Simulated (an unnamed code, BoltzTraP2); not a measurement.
# Band extrema and thermoelectric coefficients of FeAs2 (Lollingite), part 2 of 4

Wanted: the gap, valleys, effective masses and constant-relaxation-time transport of FeAs2 (Lollingite).

unnamed code; DFT LDA, scalar-relativistic, plane waves, PAW.

So far, gap on the ground-state mesh (eV): step 2 (a first look on a coarse mesh) 0.254; step 3 (relaxing the atoms, k-mesh 8×6×12, smearing width 0.01 eV) 0.209.

## (4) Bands over the whole zone

Transport needs the bands over the whole zone. They are solved at fixed density on 10×8×18 points, with empty bands.

Contents of input.yaml:

```yaml
crystal:
  lattice:
    - [5.3012, 0.0, 0.0]
    - [0.0, 5.9858, 0.0]
    - [0.0, 0.0, 2.8822]
  atoms:
    - { symbol: Fe, position: [0.0, 0.0, 0.0] }
    - { symbol: Fe, position: [0.5, 0.5, 0.5] }
    - { symbol: As, position: [0.1811888695, 0.3607582098, 0.0] }
    - { symbol: As, position: [0.8188111305, 0.6392417902, 0.0] }
    - { symbol: As, position: [0.6811888695, 0.1392417902, 0.5] }
    - { symbol: As, position: [0.3188111305, 0.8607582098, 0.5] }
kpoints:
  mp_grid: { grid: [8, 6, 12] }
  band_path:
    path:
      - [[0.0, 0.0, 0.0], [0.5, 0.0, 0.0], [0.5, 0.5, 0.0], [0.0, 0.5, 0.0], [0.0, 0.0, 0.0], [0.0, 0.0, 0.5], [0.5, 0.0, 0.5], [0.5, 0.5, 0.5], [0.0, 0.5, 0.5], [0.0, 0.0, 0.5]]
      - [[0.5, 0.0, 0.0], [0.5, 0.0, 0.5]]
      - [[0.0, 0.5, 0.0], [0.0, 0.5, 0.5]]
      - [[0.5, 0.5, 0.0], [0.5, 0.5, 0.5]]
    npoints: 8
hamiltonian:
  xc: lda
scf:
  occupations: { method: gaussian, width: 0.01 }
  n_extra_bands: 12
output:
  eigenvalues: true
  boltztrap: { nscf_kmesh: [10, 8, 18] }
checkpoint:
  read: start.run
  write: ck
  compress: false
  write_wavefunctions: false
  write_every: 100000
```

Run with:

```sh
$ dft run input.yaml --threads 4 --pin off --max-ram 16384MiB --backend cpu --events-out ev --progress --plain --runs-dir out
```

Numbers of over 12 decimals in the logs are rounded to 6 here.

The program printed:

```text
[...]
Crystal: 6 atoms, lattice volume = 91.458 Å³
Basis set: ecut = 420 eV, 1781 PW (Γ)
Bands: 58, of which v1, the nominal top of the filled ones, is band 46 counted from 1 (45 counted from 0)
Symmetry: 8 space group operations
[...]
k-points: 140 of 576
[...]
Stability of the state it starts from, as read at its close in the unpolarized treatment: not read negative (Ritz values of 1 − χ₀K, real part plus size of imaginary part, from 1.1 to 1.3, by its mixing steps under the symmetry group of the SCF that read it)
[...]
SCF iter   1: F=—  HF=-27936.846821 eV  |F-HF|=—  |Δ(HF+E_count)|=         —  Δρ=2.92e-7  dr2=9.45e-11  ethr=6.86e-8  ⟨swp⟩=3.1  Hψ=51613  notcnv=0
eigensolver tolerance schedule: the retry pair's looser diagonalisation over-reported the residual by 667889.68 of it (diagonalisation noise at an unbounded share of the residual, at the tolerance the schedule requests for it); recorded, not acted on — ethr = c·dr2/N_el stays at c = 1.0e-1
[...]
SCF iter   2: F=-27936.846821 eV  HF=-27936.846821 eV  |F-HF|=7.28e-12  |Δ(HF+E_count)|=   2.06e-8  Δρ=1.16e-7  dr2=1.30e-11  ethr=1.00e-12  ⟨swp⟩=5.6  Hψ=30732  notcnv=0
SCF 1 converged in 2 iterations: F = -27936.846821 eV  dr2 = 1.30e-11
[...]
NSCF: frozen V_eff on 100 k-points
[...]
SCF converged after 2 iterations
Free energy (F): -27936.846821 eV
[...]
Internal energy: -27936.846821 eV  (E = F + TS)
E sigma→0 (E₀):  -27936.846821 eV
Fermi energy:    14.377891 eV
[...]
--- Band table (eV; the first three rows and the last of 140) ---
  k-point 0: bands = [... 42 lower, 13.6696, 14.0457, 14.0527, 14.1321, 15.8064, 16.7335, 18.2944, 18.8012, ... 8 higher]
  k-point 1: bands = [... 42 lower, 13.6617, 13.9467, 14.0207, 14.0727, 15.6533, 16.0991, 18.0603, 18.2470, ... 8 higher]
  k-point 2: bands = [... 42 lower, 13.6300, 13.6733, 13.9032, 13.9067, 14.7863, 15.8915, 16.4997, 17.5825, ... 8 higher]
  k-point 139: bands = [... 42 lower, 13.3879, 13.3879, 14.2735, 14.2735, 14.7662, 14.7662, 16.7068, 16.7068, ... 8 higher]
```

The job ended after 28 s (4 threads of Arm Neoverse V1, shared host; peak memory 0.94 GiB; 1.8 min of CPU time).

Electronic bands along the path, in eV, zero at the Fermi level of the run; v1 is the highest filled band, c1 the lowest empty one:

```csv
point,v4,v3,v2,v1,c1,c2,c3,c4
Γ,-0.71,-0.33,-0.33,-0.25,1.43,2.36,3.92,4.42
halfway,-0.70,-0.46,-0.35,-0.28,1.73,2.85,3.17,3.86
X,-0.72,-0.72,-0.33,-0.33,2.94,2.94,3.51,3.51
halfway,-1.08,-1.08,-0.31,-0.31,1.91,1.91,4.09,4.09
S,-1.18,-1.18,-0.29,-0.29,1.19,1.19,4.05,4.05
halfway,-0.76,-0.76,-0.32,-0.32,1.62,1.62,3.81,3.81
Y,-0.37,-0.37,-0.35,-0.35,2.22,2.22,2.75,2.75
halfway,-0.63,-0.35,-0.35,-0.31,1.56,2.46,2.68,3.66
Γ,-0.71,-0.33,-0.33,-0.25,1.43,2.36,3.92,4.42
halfway,-0.90,-0.80,-0.77,-0.55,0.11,0.95,1.48,2.23
Z,-1.13,-1.13,-0.46,-0.46,0.38,0.38,1.71,1.71
halfway,-1.25,-1.25,-0.50,-0.50,0.48,0.48,1.61,1.61
U,-1.06,-1.06,-0.58,-0.58,0.62,0.62,1.60,1.60
halfway,-0.94,-0.94,-0.36,-0.36,0.56,0.56,1.81,1.81
R,-0.99,-0.99,-0.10,-0.10,0.39,0.39,2.33,2.33
halfway,-1.01,-1.01,-0.59,-0.59,0.37,0.37,1.57,1.57
T,-1.12,-1.12,-0.57,-0.57,0.33,0.33,0.72,0.72
halfway,-1.28,-1.28,-0.64,-0.64,0.38,0.38,1.25,1.25
Z,-1.13,-1.13,-0.46,-0.46,0.38,0.38,1.71,1.71
jump to X,-0.72,-0.72,-0.33,-0.33,2.94,2.94,3.51,3.51
halfway,-0.95,-0.95,-0.54,-0.54,1.31,1.31,1.80,1.80
U,-1.06,-1.06,-0.58,-0.58,0.62,0.62,1.60,1.60
jump to Y,-0.37,-0.37,-0.35,-0.35,2.22,2.22,2.75,2.75
halfway,-1.21,-1.21,-0.15,-0.15,0.63,0.63,2.16,2.16
T,-1.12,-1.12,-0.57,-0.57,0.33,0.33,0.72,0.72
jump to S,-1.18,-1.18,-0.29,-0.29,1.19,1.19,4.05,4.05
```

On this path the gap is indirect, 0.20 eV, with the valence top at R and the conduction bottom between Γ and Z. The least direct gap is 0.49 eV.

## (5) Locating the extrema

An extremum need not lie on a mesh point. Small steps around each candidate give slope and curvature, and a Newton step moves towards the true extremum.

input.yaml, the sections that differ from step 4:

```yaml
kpoints:
  mp_grid: { grid: [8, 6, 12] }
output:
  eigenvalues: true
  eigenstates:
    kpoints:
      - [0.0, 0.0, 0.277777778]
      - [0.05, 0.0, 0.277777778]
      - [0.0, 0.056457029, 0.277777778]
      - [0.0, 0.0, 0.304962189]
      - [0.035355339, 0.039921148, 0.277777778]
      - [0.035355339, -0.039921148, 0.277777778]
      - [0.035355339, 0.0, 0.297000059]
      - [0.035355339, 0.0, 0.258555496]
      [... 49 more points cut here ...]
# crystal, hamiltonian, scf, checkpoint: as in step 4
```

The program printed:

```text
[...]
Crystal: 6 atoms, lattice volume = 91.458 Å³
Basis set: ecut = 420 eV, 1781 PW (Γ)
Bands: 58, of which v1, the nominal top of the filled ones, is band 46 counted from 1 (45 counted from 0)
Symmetry: 8 space group operations
[...]
k-points: 140 of 576
[...]
SCF iter   2: F=-27936.846821 eV  HF=-27936.846821 eV  |F-HF|=7.28e-12  |Δ(HF+E_count)|=   2.06e-8  Δρ=1.16e-7  dr2=1.30e-11  ethr=1.00e-12  ⟨swp⟩=5.6  Hψ=30732  notcnv=0
SCF 1 converged in 2 iterations: F = -27936.846821 eV  dr2 = 1.30e-11
[...]
SCF converged after 2 iterations
Free energy (F): -27936.846821 eV
[...]
Internal energy: -27936.846821 eV  (E = F + TS)
E sigma→0 (E₀):  -27936.846821 eV
Fermi energy:    14.377891 eV
[...]
--- Band table (eV; the first three rows and the last of 140) ---
  k-point 0: bands = [... 42 lower, 13.6696, 14.0457, 14.0527, 14.1321, 15.8064, 16.7335, 18.2944, 18.8012, ... 8 higher]
  k-point 1: bands = [... 42 lower, 13.6617, 13.9467, 14.0207, 14.0727, 15.6533, 16.0991, 18.0603, 18.2470, ... 8 higher]
  k-point 2: bands = [... 42 lower, 13.6300, 13.6733, 13.9032, 13.9067, 14.7863, 15.8915, 16.4997, 17.5825, ... 8 higher]
  k-point 139: bands = [... 42 lower, 13.3879, 13.3879, 14.2735, 14.2735, 14.7662, 14.7662, 16.7068, 16.7068, ... 8 higher]
```

The job ended after 12 s (4 threads; peak memory 0.78 GiB).

## (6) Locating the extrema

input.yaml, the sections that differ from step 5:

```yaml
output:
  eigenvalues: true
  eigenstates:
    kpoints:
      - [0.0, 0.0, 0.291324387]
      - [0.016666667, 0.0, 0.291324387]
      - [0.0, 0.01881901, 0.291324387]
      - [0.0, 0.0, 0.300385858]
      - [0.011785113, 0.013307049, 0.291324387]
      - [0.011785113, -0.013307049, 0.291324387]
      - [0.011785113, 0.0, 0.297731815]
      - [0.011785113, 0.0, 0.28491696]
      [... 49 more points cut here ...]
# crystal, kpoints, hamiltonian, scf, checkpoint: as in step 5
```

The program printed:

```text
[...]
Crystal: 6 atoms, lattice volume = 91.458 Å³
Basis set: ecut = 420 eV, 1781 PW (Γ)
Bands: 58, of which v1, the nominal top of the filled ones, is band 46 counted from 1 (45 counted from 0)
Symmetry: 8 space group operations
[...]
k-points: 140 of 576
[...]
--- Band table (eV; the first three rows and the last of 140) ---
  k-point 0: bands = [... 42 lower, 13.6696, 14.0457, 14.0527, 14.1321, 15.8064, 16.7335, 18.2944, 18.8012, ... 8 higher]
  k-point 1: bands = [... 42 lower, 13.6617, 13.9467, 14.0207, 14.0727, 15.6533, 16.0991, 18.0603, 18.2470, ... 8 higher]
  k-point 2: bands = [... 42 lower, 13.6300, 13.6733, 13.9032, 13.9067, 14.7863, 15.8915, 16.4997, 17.5825, ... 8 higher]
  k-point 139: bands = [... 42 lower, 13.3879, 13.3879, 14.2735, 14.2735, 14.7662, 14.7662, 16.7068, 16.7068, ... 8 higher]
[key lines of the parts left out:]
SCF converged after 2 iterations
Free energy (F): -27936.846821 eV
Fermi energy:    14.377891 eV
```

Elapsed: 12 s, on 4 threads; peak memory 0.78 GiB.

## (7) Effective masses

The curvature is taken from levels at small steps around each extremum, in 13 directions and at two step lengths.

input.yaml, the sections that differ from step 6:

```yaml
output:
  eigenvalues: true
  eigenstates:
    kpoints:
      - [0.0, 0.0, 0.291576118]
      - [0.006749697, 0.0, 0.291576118]
      - [0.0, 0.007621357, 0.291576118]
      - [0.0, 0.0, 0.295245849]
      - [0.004772757, 0.005389113, 0.291576118]
      - [0.004772757, -0.005389113, 0.291576118]
      - [0.004772757, 0.0, 0.29417101]
      - [0.004772757, 0.0, 0.288981226]
      [... 204 more points cut here ...]
# crystal, kpoints, hamiltonian, scf, checkpoint: as in step 6
```

The program printed:

```text
[...]
Crystal: 6 atoms, lattice volume = 91.458 Å³
Basis set: ecut = 420 eV, 1781 PW (Γ)
Bands: 58, of which v1, the nominal top of the filled ones, is band 46 counted from 1 (45 counted from 0)
Symmetry: 8 space group operations
[...]
k-points: 140 of 576
[...]
SCF iter   2: F=-27936.846821 eV  HF=-27936.846821 eV  |F-HF|=7.28e-12  |Δ(HF+E_count)|=   2.06e-8  Δρ=1.16e-7  dr2=1.30e-11  ethr=1.00e-12  ⟨swp⟩=5.6  Hψ=30732  notcnv=0
SCF 1 converged in 2 iterations: F = -27936.846821 eV  dr2 = 1.30e-11
[...]
SCF converged after 2 iterations
Free energy (F): -27936.846821 eV
[...]
Internal energy: -27936.846821 eV  (E = F + TS)
E sigma→0 (E₀):  -27936.846821 eV
Fermi energy:    14.377891 eV
[...]
--- Band table (eV; the first three rows and the last of 140) ---
  k-point 0: bands = [... 42 lower, 13.6696, 14.0457, 14.0527, 14.1321, 15.8064, 16.7335, 18.2944, 18.8012, ... 8 higher]
  k-point 1: bands = [... 42 lower, 13.6617, 13.9467, 14.0207, 14.0727, 15.6533, 16.0991, 18.0603, 18.2470, ... 8 higher]
  k-point 2: bands = [... 42 lower, 13.6300, 13.6733, 13.9032, 13.9067, 14.7863, 15.8915, 16.4997, 17.5825, ... 8 higher]
  k-point 139: bands = [... 42 lower, 13.3879, 13.3879, 14.2735, 14.2735, 14.7662, 14.7662, 16.7068, 16.7068, ... 8 higher]
```

The job ended after 20 s (4 threads; peak memory 0.79 GiB).

This step gave:

- gap: 0.1939 eV
- least direct gap at the extrema: 0.4927 eV

Principal masses from central differences at 0.008 and 0.03 1/Å; none where several bands meet, where no mass tensor could be fitted or where the gap at the point is too small for a parabola. Band extrema:

| band | point | k1 | k2 | k3 | valleys in the zone | degeneracy | E - E_VBM (eV) | direct gap there (eV) | m1 (m_e) | m2 (m_e) | m3 (m_e) | DOS mass of one valley (m_e) | conductivity mass (m_e) | non-parabolicity (1/eV) |
| --- | --- | --- | --- | --- | --- | --- | --- | --- | --- | --- | --- | --- | --- | --- |
| conduction | Γ-Z 0.58 | 0 | 0 | 0.2916 | 2 | 1 | 0.1939 | 0.605 | 0.841 | 1.91 | 6.29 | 2.16 | 1.6 | - |
| conduction | (-0.5,-0.5,0.35) | -0.5 | -0.5 | 0.3472 | 2 | 2 | 0.386 | 0.6095 | - | - | - | - | - | - |
| valence | R | -0.5 | -0.5 | -0.5 | 1 | 2 | 0 | 0.4927 | - | - | - | - | - | - |
| valence | (0,-0.5,0.18) | 0 | -0.5 | 0.1816 | 2 | 2 | -0.014 | 1.178 | - | - | - | - | - | - |

Cartesian directions of the cell. Directional masses, by row:

```
      band             point  branch from the edge  offset from the edge (eV)  m along 100 (m_e)  m along 010 (m_e)  m along 001 (m_e)  m along 110 (m_e)  m along 101 (m_e)  m along 011 (m_e)  m along 111 (m_e)
conduction          Γ-Z 0.58                     1                          0              0.839                6.2               1.91               1.49               1.17               2.92               1.61
conduction  (-0.5,-0.5,0.35)                     1                          0               2.76              0.505                  1               2.24               1.46              0.672               1.58
conduction  (-0.5,-0.5,0.35)                     2                          0               2.76              0.505                  1              0.528               1.46              0.672              0.627
   valence                 R                     1                          0              0.433               0.71               1.07              0.668              0.619              0.849              0.761
   valence                 R                     2                          0              0.433               0.71               1.07              0.453              0.619              0.849               0.56
   valence     (0,-0.5,0.18)                     1                          0              0.917                  -               2.29               6.09               1.31               9.93               4.28
   valence     (0,-0.5,0.18)                     2                          0              0.917              0.591               2.29              0.561               1.31               1.69               1.05
```

The refined gap is 0.194 eV, 15 meV under the value on the ground-state mesh, which misses an extremum.

(Part 2 of 4 ends here.)

[Launcher and loader lines and one remark on files are left out of these logs.]

[Logs are printed without paths, hosts, clocks, repeated set-up lines and the standing remarks that a program may print on its own settings, such as how far it seeks lower states.]

[Hosts, paths, dates, database ids (printed as entryN), source tags and the programs' standing remarks are cut or masked in the printed files.]
